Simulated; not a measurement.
## Work function of Ag(111): what the settings cost and change

Aim: the numerical settings behind the work function of Ag(111), with the cost of each.

Method: plane-wave DFT, PBE, built-in PAW.

The experiments to compare with:

For Ag (clean (111) face, a compiled value), “Anisotropic work function of elemental crystals” (2019, arxiv:1902.07811) quotes earlier work: work function (clean (111) face, a compiled value) 4.53 eV.

Most raw output is cut from this account.

**1. The structure**

The cell holds 7 atoms: 7 Ag. Cell: a = 2.892 Å, b = 2.892 Å, c = 32.168 Å, α = 90.0°, β = 90.0°, γ = 60.0°. Vacuum lies along c.

Structure file:

```cif
data_structure
_symmetry_space_group_name_H-M 'P 1'
_symmetry_Int_Tables_number 1
_cell_length_a 2.8921
_cell_length_b 2.8921
_cell_length_c 32.1682
_cell_angle_alpha 90.000
_cell_angle_beta 90.000
_cell_angle_gamma 60.000
_cell_volume 233.01
loop_
_atom_site_label
_atom_site_type_symbol
_atom_site_fract_x
_atom_site_fract_y
_atom_site_fract_z
_atom_site_occupancy
Ag1 Ag 0.00000 0.00000 0.27978 1
Ag2 Ag 0.33333 0.33333 0.35319 1
Ag3 Ag 0.66667 0.66667 0.42659 1
Ag4 Ag 0.00000 0.00000 0.50000 1
Ag5 Ag 0.33333 0.33333 0.57341 1
Ag6 Ag 0.66667 0.66667 0.64681 1
Ag7 Ag 0.00000 0.00000 0.72022 1
```

**2. Run, setting cutoff 200 eV**

A work function rests on the faint tail of the density, so the SCF threshold is tight. The cutoff is raised first; then mesh and smearing are varied at the default cutoff.

File input.yaml:

```yaml
crystal:
  lattice:
    - [2.8920667351, 0.0, 0.0]
    - [1.4460333675, 2.504603262, 0.0]
    - [0.0, 0.0, 32.1681756059]
  atoms:
    - { symbol: Ag, position: [0.0, 0.0, 0.2797796216] }
    - { symbol: Ag, position: [0.3333333333, 0.3333333333, 0.3531864144] }
    - { symbol: Ag, position: [0.6666666667, 0.6666666667, 0.4265932072] }
    - { symbol: Ag, position: [0.0, 0.0, 0.5] }
    - { symbol: Ag, position: [0.3333333333, 0.3333333333, 0.5734067928] }
    - { symbol: Ag, position: [0.6666666667, 0.6666666667, 0.6468135856] }
    - { symbol: Ag, position: [0.0, 0.0, 0.7202203784] }
kpoints:
  mp_grid: { grid: [16, 16, 1] }
hamiltonian:
  xc: pbe
scf:
  occupations: { method: fermi_dirac, width: 0.1 }
  convergence: { dr2_threshold: 1.0e-09 }
efield:
  axis: 3
  dipole_correction: true
  ramp_position: 0.97
  ramp_width: 0.06
basis:
  ecutwfc: "200 eV"
output:
  write_potential: true
  write_density: true
  volumetric_format: npy
  elf: true
```

The run is started by

```console
dft run input.yaml --threads 2 --pin off --max-ram 3072MiB --backend cpu --events-out ev --progress --plain --runs-dir out
```

Wall time 15 s (2 threads of Arm Neoverse V2, shared host); peak memory 0.45 GiB.

Numbers from this step:

```
energy at zero smearing   : -53059.2160 eV
work function, upper face : 4.961 eV
```

Running mean over 2.361 Å of the planar mean; the ramp of the sawtooth is left out. The electron's electrostatic potential energy less the Fermi level by z:

| z (Å) | electron's electrostatic potential energy less the Fermi level (eV) |
| --- | --- |
| 4 | 4.84 |
| 5 | 4.74 |
| 6 | 4.56 |
| 7 | 3.52 |
| 8 | -2.29 |
| 9 | -5.95 |
| 10 | -6.19 |
| 11 | -6.25 |
| 12 | -6.24 |
| 13 | -6.21 |
| 14 | -6.20 |
| 15 | -6.21 |
| 16 | -6.23 |
| 17 | -6.22 |
| 18 | -6.20 |
| 19 | -6.21 |
| 20 | -6.23 |
| 21 | -6.26 |
| 22 | -6.20 |
| 23 | -6.04 |
| 24 | -3.41 |
| 25 | 2.95 |
| 26 | 4.50 |
| 27 | 4.72 |
| 28 | 4.82 |

Electrostatic potential energy in the ca plane at fractional y = 0.000, with atoms of Ag within 0.2 Å of it. With pseudopotentials it is smooth inside the atoms' cores, unlike the true potential.

Ten even steps from '0' (-34 eV) to '9' (11 eV), each cell a mean:
```
99999999730004899999999999985100279999999999
99988889863236898888999888987422589999999999
89876678987678987668898667898767899999999999
88875578998889986557887546899988999999999999
88875578988889987557888656899888899999999999
89987789875457888778998778898645789999999999
99998899841015899889999888986201379999999999
99999999730003799999999999984000269999999999
```
Columns run along c (16.0 Å, from fractional 0.38 to 0.88 of the cell; values clipped at the 3rd and 97th percentile), rows up along a (2.9 Å). Atoms in or near the plane, at fractional coordinates: Ag at (0.50, 0.00), Ag at (0.72, 0.00).

Valence density in the ca plane at fractional y = 0.000, with atoms of Ag within 0.2 Å of it. It is the smooth field of the valence electrons, not physical close to the nuclei.

Values in e/Å³, 5 rows by 16 columns, each cell a mean:
```
 0  0  0  4  7  0  0  0  0  0  3  8  0  0  0  0
 0  1  0  0  1  0  1  0  1  0  0  1  0  0  0  0
 0  1  1  0  0  0  1  0  1  1  0  0  0  0  0  0
 0  0  0  1  2  0  0  0  0  0  1  2  0  0  0  0
 0  0  0  5 10  0  0  0  0  0  5 11  0  0  0  0
```
Columns run along c (16.0 Å, from fractional 0.38 to 0.88 of the cell), rows up along a (2.9 Å). Atoms in or near the plane, at fractional coordinates: Ag at (0.50, 0.00), Ag at (0.72, 0.00).

ELF in the ca plane at fractional y = 0.000, with atoms of Ag within 0.2 Å of it. It is the smooth field of the valence electrons, not physical close to the nuclei.

Ten even steps from '0' (0.00) to '9' (0.84), each cell a mean:
```
11112222257874122221111221214688631000000000
12111112135653121111121111122465421000000000
12123321212221212331121232121222111000000000
12124421222222213442122443112222210000000000
12124421211211212432121343121122110000000000
12112212224442211221121121121344311000000000
11111112146764121111111111213677521000000000
10012221258985112221001222114799631000000000
```
Columns run along c (16.0 Å, from fractional 0.38 to 0.88 of the cell), rows up along a (2.9 Å). Atoms in or near the plane, at fractional coordinates: Ag at (0.50, 0.00), Ag at (0.72, 0.00).

The work function is 4.961 eV. The program marks this work function as in doubt.

**3. Slab**

input.yaml, as its differences from that of step 2:

```diff
@@ -26,3 +26,3 @@
 basis:
-  ecutwfc: "200 eV"
+  ecutwfc: "300 eV"
 output:
@@ -31,2 +31 @@
   volumetric_format: npy
-  elf: true
```

Run time: 23 s. Hardware: 2 threads; peak memory 0.6 GiB.

The work function is 4.453 eV, -0.508 eV from the run “cutoff 200 eV”, at 1.6 times its CPU time.

**4. Slab**

input.yaml, as its differences from that of step 3:

```diff
@@ -26,3 +26,3 @@
 basis:
-  ecutwfc: "300 eV"
+  ecutwfc: "420 eV"
 output:
```

Elapsed: 32 s, on 2 threads; peak memory 0.83 GiB.

The work function is 4.450 eV, -0.511 eV from the run “cutoff 200 eV”, at 2.2 times its CPU time.

**5. Run**

input.yaml, as its differences from that of step 4:

```diff
@@ -26,3 +26,3 @@
 basis:
-  ecutwfc: "420 eV"
+  ecutwfc: "600 eV"
 output:
```

Elapsed: 58 s, on 2 threads; peak memory 1.2 GiB; 1.9 min of CPU time.

The work function is 4.450 eV, -0.000 eV from the run “cutoff 420 eV”, at 1.8 times its CPU time.

**6. Run**

input.yaml, as its differences from that of step 5:

```diff
@@ -14,3 +14,3 @@
 kpoints:
-  mp_grid: { grid: [16, 16, 1] }
+  mp_grid: { grid: [3, 3, 1] }
 hamiltonian:
@@ -25,4 +25,2 @@
   ramp_width: 0.06
-basis:
-  ecutwfc: "600 eV"
 output:
```

Elapsed: 3.8 s, on 2 threads; peak memory 0.47 GiB.

The work function is 4.624 eV, +0.174 eV from the run “cutoff 420 eV”, at 0.11 times its CPU time.

**7. Slab**

input.yaml, as its differences from that of step 6:

```diff
@@ -14,3 +14,3 @@
 kpoints:
-  mp_grid: { grid: [3, 3, 1] }
+  mp_grid: { grid: [5, 5, 1] }
 hamiltonian:
```

It took 6 s on 2 threads; peak memory 0.49 GiB.

The work function is 4.684 eV, +0.234 eV from the run “cutoff 420 eV”, at 0.18 times its CPU time.

**8. Run**

input.yaml, as its differences from that of step 7:

```diff
@@ -14,3 +14,3 @@
 kpoints:
-  mp_grid: { grid: [5, 5, 1] }
+  mp_grid: { grid: [11, 11, 1] }
 hamiltonian:
```

Wall time 19 s (2 threads); peak memory 0.63 GiB; 37 s of CPU time.

The work function is 4.470 eV, +0.020 eV from the run “cutoff 420 eV”, at 0.58 times its CPU time.

**9. Run**

input.yaml, as its differences from that of step 8:

```diff
@@ -14,3 +14,3 @@
 kpoints:
-  mp_grid: { grid: [11, 11, 1] }
+  mp_grid: { grid: [24, 24, 1] }
 hamiltonian:
```

It took 71 s on 2 threads; peak memory 1.3 GiB; 2.4 min of CPU time.

The work function is 4.441 eV, -0.010 eV from the run “cutoff 420 eV”, at 2.2 times its CPU time.

**10. Run**

input.yaml, as its differences from that of step 9:

```diff
@@ -14,3 +14,3 @@
 kpoints:
-  mp_grid: { grid: [24, 24, 1] }
+  mp_grid: { grid: [16, 16, 1] }
 hamiltonian:
@@ -18,3 +18,3 @@
 scf:
-  occupations: { method: fermi_dirac, width: 0.1 }
+  occupations: { method: gaussian, width: 0.05 }
   convergence: { dr2_threshold: 1.0e-09 }
```

Wall time 37 s (2 threads); peak memory 0.83 GiB.

The work function is 4.455 eV, +0.004 eV from the run “cutoff 420 eV”, at 1.1 times its CPU time.

**11. Run**

input.yaml, as its differences from that of step 10:

```diff
@@ -18,3 +18,3 @@
 scf:
-  occupations: { method: gaussian, width: 0.05 }
+  occupations: { method: methfessel_paxton, width: 0.2 }
   convergence: { dr2_threshold: 1.0e-09 }
```

It took 34 s on 2 threads; peak memory 0.83 GiB; 68 s of CPU time.

The work function is 4.441 eV, -0.009 eV from the run “cutoff 420 eV”, at 1.1 times its CPU time.

**12. Slab**

input.yaml, as its differences from that of step 11:

```diff
@@ -18,3 +18,3 @@
 scf:
-  occupations: { method: methfessel_paxton, width: 0.2 }
+  occupations: { method: fermi_dirac, width: 0.3 }
   convergence: { dr2_threshold: 1.0e-09 }
```

Run time: 41 s. Hardware: 2 threads; peak memory 0.9 GiB; 81 s of CPU time.

The work function is 4.515 eV, +0.064 eV from the run “cutoff 420 eV”, at 1.3 times its CPU time.

**13. Run**

input.yaml, as its differences from that of step 12:

```diff
@@ -18,3 +18,3 @@
 scf:
-  occupations: { method: fermi_dirac, width: 0.3 }
+  occupations: { method: cold, width: 0.1 }
   convergence: { dr2_threshold: 1.0e-09 }
```

The job ended after 34 s (2 threads; peak memory 0.83 GiB; 68 s of CPU time).

The work function is 4.449 eV, -0.002 eV from the run “cutoff 420 eV”, at 1.1 times its CPU time.

**14. Comparing the runs**

Times are for 2 threads of Arm Neoverse V2, shared host. The runs compared:

| no. | setting | work function, upper face (eV) | time | memory (GiB) |
| --- | --- | --- | --- | --- |
| 1 | cutoff 200 eV | 4.961 | 15 s | 0.45 |
| 2 | cutoff 300 eV | 4.453 | 23 s | 0.6 |
| 3 | cutoff 420 eV | 4.450 | 32 s | 0.83 |
| 4 | cutoff 600 eV | 4.450 | 58 s | 1.2 |
| 5 | mesh 3x3 | 4.624 | 3.8 s | 0.47 |
| 6 | mesh 5x5 | 4.684 | 6 s | 0.49 |
| 7 | mesh 11x11 | 4.470 | 19 s | 0.63 |
| 8 | mesh 24x24 | 4.441 | 71 s | 1.3 |
| 9 | Gaussian smearing 0.05 eV | 4.455 | 37 s | 0.83 |
| 10 | methfessel_paxton smearing 0.2 eV | 4.441 | 34 s | 0.83 |
| 11 | fermi_dirac smearing 0.3 eV | 4.515 | 41 s | 0.9 |
| 12 | cold smearing 0.1 eV | 4.449 | 34 s | 0.83 |

**15. The same run with other settings**

An input spoilt on purpose, to show how the run answers: it repeats the earlier run “cutoff 200 eV” with crystal.lattice to [[5.46521399, 0.0, 0.0], [2.732607, 4.73301415, 0.0], [0.0, 0.0, 60.78904103]], and scf.max_iter set to 60; its output block differs too.

The cell differs from the one that the last finished run ended in (a 2.892 → 5.465 Å, b 2.892 → 5.465 Å, c 32.168 → 60.789 Å).

input.yaml, the sections that differ from step 13:

```yaml
crystal:
  lattice:
    - [5.46521399, 0.0, 0.0]
    - [2.732607, 4.73301415, 0.0]
    - [0.0, 0.0, 60.78904103]
  atoms:
    - { symbol: Ag, position: [0.0, 0.0, 0.2797796216] }
    - { symbol: Ag, position: [0.3333333333, 0.3333333333, 0.3531864144] }
    - { symbol: Ag, position: [0.6666666667, 0.6666666667, 0.4265932072] }
    - { symbol: Ag, position: [0.0, 0.0, 0.5] }
    - { symbol: Ag, position: [0.3333333333, 0.3333333333, 0.5734067928] }
    - { symbol: Ag, position: [0.6666666667, 0.6666666667, 0.6468135856] }
    - { symbol: Ag, position: [0.0, 0.0, 0.7202203784] }
scf:
  occupations: { method: fermi_dirac, width: 0.1 }
  convergence: { dr2_threshold: 1.0e-09 }
  max_iter: 60
basis:
  ecutwfc: "200 eV"
# kpoints, hamiltonian, efield, output: as in step 13
```

Elapsed: 98 s, on 2 threads; peak memory 1.6 GiB.

| quantity | this run | earlier run | difference |
| --- | --- | --- | --- |
| work function, upper face (eV) | 4.632 | 4.961 | -0.33 |

It moves by -0.329 eV.

The fault (a lattice typed in bohr) shows in the results, which are not taken further.

**16. What came out**

* work function, cutoff 200 eV: 4.961 eV
* work function, cutoff 420 eV: 4.450 eV
* work function, cutoff 600 eV: 4.450 eV
* work function, mesh 24x24: 4.441 eV

What this shows: The run at the highest cutoff gives 4.45 eV, and the settings tried spread the value from 4.44 to 4.96 eV. Against 600 eV, a cutoff of 200 eV is off by +0.511 eV. Against 600 eV, a cutoff of 420 eV is off by +0.000 eV. Against the finest mesh, 24 points along a, the coarser ones are off by +0.18 (3), +0.24 (5) and +0.03 (11) eV. The smearing schemes and widths spread it over 0.07 eV. The program marks the value as in doubt in “cutoff 200 eV”. The ladder's slabs use the tabulated experimental lattice constant (two decimals; a low-temperature value for the alkali metals). In 1 run of the series (cutoff 200 eV) the program warns that electrons reach the sawtooth's ramp, which makes dipole and work function less sure.

Comparison with the measured values:

```
                                               quantity  measured    cutoff 600 eV
work function (clean (111) face, a compiled value) (eV)      4.53  4.45 (-0.08 eV)
```

Measured values from arxiv:1902.07811 (2019).

**Verdict.** The work function is off by -0.08 eV: good agreement. The grades are ours: good and fair within 3 and 7 % for the work function. No cell relaxation is part of this session.

[Logs are printed without paths, hosts, clocks, repeated set-up lines and the standing remarks that a program may print on its own settings, such as how far it seeks lower states.]

[Hosts, paths, dates, database ids (printed as entryN), source tags and the programs' standing remarks are cut or masked in the printed files.]

[Maps of the electrostatic potential energy from the program leave out the sawtooth potential of an applied field or a dipole correction, so their vacuum need not be flat; planar profiles and work functions include it.]
